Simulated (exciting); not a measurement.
# Sr2SnO4: the Sr L₃ edge from the Bethe–Salpeter equation

Aim: the Sr L₃ absorption edge of Sr2SnO4 with the electron–hole interaction treated explicitly, and what each term of the kernel does.

Main program and level: exciting sodium; X-ray absorption, core-level Bethe-Salpeter equation, exchange and statically screened direct term, Tamm-Dancoff, all-electron LAPW+lo LDA.

This is a report of a sequence of runs, with most program output left out.

The database entry behind the starting cell differs from later determinations by our own check (about 0.5 % short), so it need not match the best structure at ambient conditions.

### 1. The structure

The structure is tetragonal, space group I4/mmm (No. 139). Conventional cell: a = 4.037 Å, b = 4.037 Å, c = 12.530 Å, α = 90.00°, β = 90.00°, γ = 90.00°. Nearest to Sn lie 6 O at 1.92 to 2.02 Å. Sr has 9 O at 2.51 to 2.86 Å nearest. Nearest to O lie 2 Sn at 2.02 Å and 4 Sr at 2.73 Å. O has 1 Sn at 1.92 Å and 5 Sr at 2.51 to 2.86 Å nearest. Farther neighbours and most contacts between anions are not listed.

Structure file:

```xyz
7
Lattice="-2.0185 2.0185 6.2650 2.0185 -2.0185 6.2650 2.0185 2.0185 -6.2650" Properties=species:S:1:pos:R:3 pbc="T T T"
Sn    0.0000    0.0000    0.0000
Sr    0.0000    0.0000    8.1069
Sr    0.0000    0.0000    4.4231
O     0.0000    2.0185    0.0000
O     2.0185    0.0000    0.0000
O     0.0000    0.0000   10.6129
O     0.0000    0.0000    1.9171
```

Differences between curves are given as r.m.s. difference over r.m.s. height.

### 2. Ground state

The species files are the program's own, with muffin-tin radii set in the input.

input.xml reads:

```
<input>
  <title>Sr2SnO4</title>
  <structure speciespath="." autormt="false" epslat="1.0e-5">
    <crystal>
      <basevect>-3.8144121819 3.8144121819 11.8391341686</basevect>
      <basevect>3.8144121819 -3.8144121819 11.8391341686</basevect>
      <basevect>3.8144121819 3.8144121819 -11.8391341686</basevect>
    </crystal>
    <species speciesfile="Sn.xml" rmt="2.037">
      <atom coord="0.0000000000 0.0000000000 0.0000000000"/>
    </species>
    <species speciesfile="Sr.xml" rmt="2.241">
      <atom coord="0.6470000000 0.6470000000 0.0000000000"/>
      <atom coord="0.3530000000 0.3530000000 0.0000000000"/>
    </species>
    <species speciesfile="O.xml" rmt="1.477">
      <atom coord="0.5000000000 0.0000000000 0.5000000000"/>
      <atom coord="0.0000000000 0.5000000000 0.5000000000"/>
      <atom coord="0.8470000000 0.8470000000 0.0000000000"/>
      <atom coord="0.1530000000 0.1530000000 0.0000000000"/>
    </species>
  </structure>
  <groundstate do="fromscratch" xctype="LDA_PW" ngridk="3 3 5" rgkmax="6.5" gmaxvr="14" nempty="8" swidth="0.001" maxscl="100" epsengy="1e-5"/>
</input>
```

Command:

```sh
> OMP_NUM_THREADS=1 mpirun -n 2 exciting
```

The job ended after 5.6 min (2 MPI ranks of Arm Neoverse V1, shared host).

The warnings file holds hints only, no warning.

The mesh shows a gap of 3.30 eV. Core levels (Dirac, from the valence top):

```tsv
atom	level	energy (eV)
Sr	2s1/2	-2145.5
Sr	2p1/2	-1953.4
Sr	2p3/2	-1885.1
Sr	3s1/2	-324.1
Sr	3p1/2	-254.3
Sr	3p3/2	-243.8
Sr	3d3/2	-120.8
Sr	3d5/2	-119.0
```

### 3. A richer basis for the empty states

Each species file gets more local orbitals, built from u and its energy derivative at 0.15 Ha and u at 0.9 Ha.

input.xml is that of step 2.

SPECIES.xml, added lines reads:

```
<lo l="L">  <!-- L = 0, 1, 2 -->
  <wf matchingOrder="0" trialEnergy="0.1500" searchE="false"/>
  <wf matchingOrder="1" trialEnergy="0.1500" searchE="false"/>
  <wf matchingOrder="0" trialEnergy="0.9000" searchE="false"/>
</lo>
```

Command:

```sh
> OMP_NUM_THREADS=1 mpirun -n 2 exciting
```

Wall time 6.2 min (2 MPI ranks).

Against the first ground state the total energy moves by -5 meV an atom and the gap by 0.00 eV.

### 4. Screening, kernels and BSE for Sr atom 2

The absorber has 1 O at 2.51 Å, 4 O at 2.73 Å and 4 O at 2.86 Å (9-fold, site symmetry 4mm).

Edit input.xml of step 3 so:

```diff
@@ -22,3 +22,19 @@
   </structure>
-  <groundstate do="fromscratch" xctype="LDA_PW" ngridk="3 3 5" rgkmax="6.5" gmaxvr="14" nempty="8" swidth="0.001" maxscl="100" epsengy="1e-5"/>
+  <groundstate do="skip" xctype="LDA_PW" ngridk="3 3 5" rgkmax="6.5" gmaxvr="14" nempty="8" swidth="0.001" maxscl="100" epsengy="1e-5"/>
+  <xs xstype="BSE" ngridk="3 3 3" ngridq="3 3 3" vkloff="0.097 0.273 0.493" rgkmax="6.5" nempty="49" gqmax="3" lmaxapwwf="5" lmaxemat="3" broad="0.02536" tevout="true">
+    <energywindow intv="68.958 70.575" points="439"/>
+    <screening screentype="full" nempty="75"/>
+    <BSE xas="true" xasspecies="2" xasatom="1" xasedge="L3" bsetype="singlet" nstlxas="1 45"/>
+    <qpointset>
+      <qpoint>0 0 0</qpoint>
+    </qpointset>
+    <plan>
+      <doonly task="xsgeneigvec"/>
+      <doonly task="writepmatxs"/>
+      <doonly task="scrgeneigvec"/>
+      <doonly task="scrwritepmat"/>
+      <doonly task="screen"/>
+      <doonly task="scrcoulint"/>
+    </plan>
+  </xs>
 </input>
```

input.xml for the exchange start (cutoff and plan only) reads:

```
  gqmax="2"
  <plan>
    <doonly task="exccoulint"/>
  </plan>
```

input.xml for the last start (plan only) reads:

```
  <plan>
    <doonly task="bse"/>
  </plan>
```

Command:

```sh
> OMP_NUM_THREADS=1 mpirun -n 2 exciting
> OMP_NUM_THREADS=1 mpirun -n 2 exciting
> OMP_NUM_THREADS=2 exciting
```

The job ended after 46 min (2 MPI ranks).

Wall time by task: xsgeneigvec 42 s, writepmatxs 15 s, scrgeneigvec 41 s, scrwritepmat 9.8 s, screen 9.2 min, scrcoulint 18 min, exccoulint 16 min, bse 1.7 min.

The Sr L₃ spectrum of Sr atom 2 (energy from the Kohn–Sham onset, core level to the lowest empty state found on the meshes used, 1888.43 eV; the ground-state mesh sets it, and the shifted mesh has its lowest transition 0.65 eV above it; Im ε scaled to the maximum of the singlet run; cut below the end of the band set):

```tsv
E (eV)	isotropic	ε ⊥ c	ε ∥ c
-6.0	0.02	0.02	0.02
-5.5	0.03	0.03	0.03
-5.0	0.03	0.03	0.03
-4.5	0.04	0.04	0.04
-4.0	0.05	0.06	0.05
-3.5	0.07	0.08	0.07
-3.0	0.11	0.11	0.10
-2.5	0.17	0.17	0.16
-2.0	0.29	0.30	0.26
-1.5	0.56	0.58	0.51
-1.0	0.93	0.94	0.92
-0.5	0.95	0.95	0.96
0.0	0.66	0.66	0.66
0.5	0.41	0.41	0.41
1.0	0.31	0.31	0.31
1.5	0.28	0.28	0.29
2.0	0.25	0.24	0.27
2.5	0.19	0.18	0.21
3.0	0.16	0.15	0.18
3.5	0.14	0.13	0.16
4.0	0.13	0.12	0.14
4.5	0.12	0.11	0.13
5.0	0.10	0.10	0.11
5.5	0.09	0.09	0.08
6.0	0.08	0.08	0.07
6.5	0.07	0.08	0.07
7.0	0.07	0.07	0.06
7.5	0.07	0.07	0.06
8.0	0.07	0.08	0.07
8.5	0.08	0.08	0.07
9.0	0.08	0.08	0.07
9.5	0.08	0.08	0.07
10.0	0.08	0.09	0.07
10.5	0.08	0.09	0.07
11.0	0.08	0.09	0.08
11.5	0.08	0.09	0.08
12.0	0.08	0.08	0.08
12.5	0.09	0.08	0.09
13.0	0.09	0.09	0.09
13.5	0.09	0.09	0.09
14.0	0.09	0.09	0.09
14.5	0.09	0.09	0.09
15.0	0.09	0.09	0.09
15.5	0.09	0.09	0.09
16.0	0.09	0.09	0.08
16.5	0.09	0.10	0.08
17.0	0.10	0.11	0.09
17.5	0.11	0.12	0.10
18.0	0.11	0.12	0.10
18.5	0.10	0.10	0.09
19.0	0.09	0.09	0.08
19.5	0.08	0.08	0.08
20.0	0.08	0.08	0.08
20.5	0.08	0.08	0.08
21.0	0.08	0.08	0.08
```

Maxima (height): -0.8 eV (1.00).

The Hamiltonian has 4860 rows. The lowest groups of eigenvalues and the brightest ones, on the scale above (the program counts from the shifted mesh's onset, 0.65 eV higher). Core spinors bring spin-forbidden partners, so dark means forbidden by spin or by symmetry, and the shifted mesh splits states that symmetry would keep together:

```tsv
energy (eV)	states within 10 meV	relative strength
-1.104	2	0.47
-1.094	2	0.17
-0.882	4	1.00
-0.870	4	0.23
-0.511	4	0.40
-0.417	2	0.54
-0.405	2	0.21
-0.058	4	0.26
```

### 5. Independent particles

Edit input.xml of step 4 so:

```diff
@@ -26,3 +26,3 @@
     <screening screentype="full" nempty="75"/>
-    <BSE xas="true" xasspecies="2" xasatom="1" xasedge="L3" bsetype="singlet" nstlxas="1 45"/>
+    <BSE xas="true" xasspecies="2" xasatom="1" xasedge="L3" bsetype="IP" nstlxas="1 45"/>
     <qpointset>
@@ -31,8 +31,3 @@
     <plan>
-      <doonly task="xsgeneigvec"/>
-      <doonly task="writepmatxs"/>
-      <doonly task="scrgeneigvec"/>
-      <doonly task="scrwritepmat"/>
-      <doonly task="screen"/>
-      <doonly task="scrcoulint"/>
+      <doonly task="bse"/>
     </plan>
```

Command:

```sh
> OMP_NUM_THREADS=2 exciting
```

Run time: 3 s. Hardware: 2 threads.

Maxima (height): 5.0 eV (0.47), 15.0 eV (0.13) and 19.2 eV (0.16). The spectrum differs from the singlet run by 102 % r.m.s. Moving the earlier curve by +5.7 eV leaves 42 %. The highest maximum lies at 5.0 eV (0.47), against -0.8 eV (1.00).

### 6. Exchange alone

Edit input.xml of step 5 so:

```diff
@@ -26,3 +26,3 @@
     <screening screentype="full" nempty="75"/>
-    <BSE xas="true" xasspecies="2" xasatom="1" xasedge="L3" bsetype="IP" nstlxas="1 45"/>
+    <BSE xas="true" xasspecies="2" xasatom="1" xasedge="L3" bsetype="RPA" nstlxas="1 45"/>
     <qpointset>
```

Command:

```sh
> OMP_NUM_THREADS=2 exciting
```

Elapsed: 96 s, on 2 threads.

Maxima (height): 5.0 eV (0.47), 15.0 eV (0.13) and 19.2 eV (0.16). The spectrum is that of the independent-particle run within 1 %.

### 7. Direct term alone

Edit input.xml of step 6 so:

```diff
@@ -26,3 +26,3 @@
     <screening screentype="full" nempty="75"/>
-    <BSE xas="true" xasspecies="2" xasatom="1" xasedge="L3" bsetype="RPA" nstlxas="1 45"/>
+    <BSE xas="true" xasspecies="2" xasatom="1" xasedge="L3" bsetype="triplet" nstlxas="1 45"/>
     <qpointset>
```

Command:

```sh
> OMP_NUM_THREADS=2 exciting
```

Wall time 2.2 min (2 threads).

Maxima (height): -0.8 eV (1.00). The spectrum is that of the singlet run within 1 %.

### 8. Broadening

Changed against the first singlet run: half width (eV) from 0.69 to 2.07.

Edit input.xml of step 7 so:

```diff
@@ -23,6 +23,6 @@
   <groundstate do="skip" xctype="LDA_PW" ngridk="3 3 5" rgkmax="6.5" gmaxvr="14" nempty="8" swidth="0.001" maxscl="100" epsengy="1e-5"/>
-  <xs xstype="BSE" ngridk="3 3 3" ngridq="3 3 3" vkloff="0.097 0.273 0.493" rgkmax="6.5" nempty="49" gqmax="3" lmaxapwwf="5" lmaxemat="3" broad="0.02536" tevout="true">
+  <xs xstype="BSE" ngridk="3 3 3" ngridq="3 3 3" vkloff="0.097 0.273 0.493" rgkmax="6.5" nempty="49" gqmax="3" lmaxapwwf="5" lmaxemat="3" broad="0.07607" tevout="true">
     <energywindow intv="68.958 70.575" points="439"/>
     <screening screentype="full" nempty="75"/>
-    <BSE xas="true" xasspecies="2" xasatom="1" xasedge="L3" bsetype="triplet" nstlxas="1 45"/>
+    <BSE xas="true" xasspecies="2" xasatom="1" xasedge="L3" bsetype="singlet" nstlxas="1 45"/>
     <qpointset>
```

Command:

```sh
> OMP_NUM_THREADS=2 exciting
```

Wall time 2.2 min (2 threads).

Against the singlet run the r.m.s. difference is 45 %. The highest maximum lies at -0.6 eV (0.42), against -0.8 eV (1.00). Only the width of each line changes; the area stays. A table step wider than the lines misses their tops.

```tsv
E (eV)	first run	this run
-11.0	0.01	0.02
-10.0	0.01	0.02
-9.0	0.01	0.03
-8.0	0.01	0.04
-7.0	0.02	0.05
-6.0	0.02	0.06
-5.0	0.03	0.08
-4.0	0.05	0.12
-3.0	0.11	0.19
-2.0	0.29	0.30
-1.0	0.93	0.41
0.0	0.66	0.40
1.0	0.31	0.32
2.0	0.25	0.25
3.0	0.16	0.19
4.0	0.13	0.15
5.0	0.10	0.13
6.0	0.08	0.11
7.0	0.07	0.09
8.0	0.07	0.09
9.0	0.08	0.09
10.0	0.08	0.09
11.0	0.08	0.09
12.0	0.08	0.09
13.0	0.09	0.09
14.0	0.09	0.09
15.0	0.09	0.09
16.0	0.09	0.09
17.0	0.10	0.09
18.0	0.11	0.09
19.0	0.09	0.08
20.0	0.08	0.08
21.0	0.08	0.07
```

### 9. Local-field cutoff

Changed against the first singlet run: cutoff of the screened term (bohr⁻¹) from 3 to 1.5 and cutoff of the exchange term (bohr⁻¹) from 2 to 1.5.

Edit input.xml of step 8 so:

```diff
@@ -23,3 +23,3 @@
   <groundstate do="skip" xctype="LDA_PW" ngridk="3 3 5" rgkmax="6.5" gmaxvr="14" nempty="8" swidth="0.001" maxscl="100" epsengy="1e-5"/>
-  <xs xstype="BSE" ngridk="3 3 3" ngridq="3 3 3" vkloff="0.097 0.273 0.493" rgkmax="6.5" nempty="49" gqmax="3" lmaxapwwf="5" lmaxemat="3" broad="0.07607" tevout="true">
+  <xs xstype="BSE" ngridk="3 3 3" ngridq="3 3 3" vkloff="0.097 0.273 0.493" rgkmax="6.5" nempty="49" gqmax="1.5" lmaxapwwf="5" lmaxemat="3" broad="0.02536" tevout="true">
     <energywindow intv="68.958 70.575" points="439"/>
@@ -31,3 +31,6 @@
     <plan>
-      <doonly task="bse"/>
+      <doonly task="xsgeneigvec"/>
+      <doonly task="screen"/>
+      <doonly task="scrcoulint"/>
+      <doonly task="exccoulint"/>
     </plan>
```

Command:

```sh
> OMP_NUM_THREADS=1 mpirun -n 2 exciting
```

Elapsed: 6.2 min, on 2 MPI ranks.

The run was cut off at its time limit.

### 10. Coarser mesh

Changed against the first singlet run: k mesh from 3×3×3 to 2×2×2.

Edit input.xml of step 9 so:

```diff
@@ -23,3 +23,3 @@
   <groundstate do="skip" xctype="LDA_PW" ngridk="3 3 5" rgkmax="6.5" gmaxvr="14" nempty="8" swidth="0.001" maxscl="100" epsengy="1e-5"/>
-  <xs xstype="BSE" ngridk="3 3 3" ngridq="3 3 3" vkloff="0.097 0.273 0.493" rgkmax="6.5" nempty="49" gqmax="1.5" lmaxapwwf="5" lmaxemat="3" broad="0.02536" tevout="true">
+  <xs xstype="BSE" ngridk="2 2 2" ngridq="2 2 2" vkloff="0.097 0.273 0.493" rgkmax="6.5" nempty="49" gqmax="3" lmaxapwwf="5" lmaxemat="3" broad="0.02536" tevout="true">
     <energywindow intv="68.958 70.575" points="439"/>
@@ -32,5 +32,7 @@
       <doonly task="xsgeneigvec"/>
+      <doonly task="writepmatxs"/>
+      <doonly task="scrgeneigvec"/>
+      <doonly task="scrwritepmat"/>
       <doonly task="screen"/>
       <doonly task="scrcoulint"/>
-      <doonly task="exccoulint"/>
     </plan>
```

Command:

```sh
> OMP_NUM_THREADS=1 mpirun -n 2 exciting
```

It took 6 s on 2 MPI ranks.

The run was cut off at its time limit.

### 11. From independent particles to the full kernel

```tsv
level	curve passes 0.15 (eV)	highest maximum (eV)	its height
IP	2.2	5.0	0.47
RPA	2.2	5.0	0.47
direct only	-2.6	-0.8	1.00
singlet	-2.6	-0.8	1.00
```

```tsv
E (eV)	IP	RPA	direct only	singlet
-6.0	0.01	0.01	0.02	0.02
-5.0	0.01	0.01	0.03	0.03
-4.0	0.01	0.01	0.06	0.05
-3.0	0.01	0.01	0.11	0.11
-2.0	0.01	0.01	0.29	0.29
-1.0	0.02	0.02	0.93	0.93
0.0	0.03	0.03	0.66	0.66
1.0	0.06	0.06	0.31	0.31
2.0	0.14	0.14	0.25	0.25
3.0	0.20	0.20	0.16	0.16
4.0	0.38	0.37	0.13	0.13
5.0	0.47	0.47	0.10	0.10
6.0	0.44	0.44	0.08	0.08
7.0	0.27	0.27	0.07	0.07
8.0	0.18	0.18	0.07	0.07
9.0	0.15	0.15	0.08	0.08
10.0	0.14	0.14	0.08	0.08
11.0	0.13	0.13	0.08	0.08
12.0	0.13	0.13	0.08	0.08
13.0	0.12	0.12	0.09	0.09
14.0	0.13	0.13	0.09	0.09
15.0	0.13	0.13	0.09	0.09
16.0	0.13	0.13	0.09	0.09
17.0	0.12	0.12	0.10	0.10
18.0	0.13	0.13	0.11	0.11
19.0	0.16	0.16	0.09	0.09
20.0	0.16	0.16	0.08	0.08
21.0	0.15	0.15	0.08	0.08
```

### 12. Summary of results

```
absorber and edge   : Sr L₃, atom 2
surroundings        : 1 O at 2.51 Å, 4 O at 2.73 Å and 4 O at 2.86 Å (9-fold, site symmetry 4mm)
first bright state  : -1.10 eV from the Kohn–Sham onset, on this mesh
highest maximum     : -0.8 eV
cost of the BSE run : 46 min on 2 MPI ranks of Arm Neoverse V1, shared host; the last task ran on as many threads
```

Is a core exciton bound? Yes on this mesh: the first bright state (over 5 % of the brightest) lies at -1.10 eV from the Kohn–Sham onset and at -1.75 eV from the lowest bare transition of its own mesh. Changing the half width (eV) from 0.69 to 2.07 alters the spectrum by 45 % r.m.s. Exchange alone changes the independent-particle spectrum by 0.1 % r.m.s. Leaving exchange out of the full kernel changes the spectrum by 0.2 % r.m.s. Binding energies aren't converged on 27 k points, and fine structure above the first lines is partly noise of the mesh. The kernel cutoff is low for a compact core orbital, so the effect of exchange is a lower bound. The zero comes from the unshifted 3×3×5 ground-state mesh; it is exact only where the band minimum lies on that mesh. The conduction states carry no spin here, so the exchange coupling to the spinor core hole is only partly held. This core level is treated alone, with no coupling to its spin–orbit partner. The Kohn–Sham onset, 1888 eV, is no photon energy (tabulated edge of the element: 1940 eV): the scale needs a rigid shift. No quasiparticle correction widens the gap or stretches the bands. Vibrations and energy-dependent lifetimes are left out. The structure is a published determination, not relaxed.

[Logs are printed without paths, hosts, clocks, repeated set-up lines and the standing remarks that a program may print on its own settings, such as how far it seeks lower states.]

[Hosts, paths, dates, database ids (printed as entryN), source tags and the programs' standing remarks are cut or masked in the printed files.]
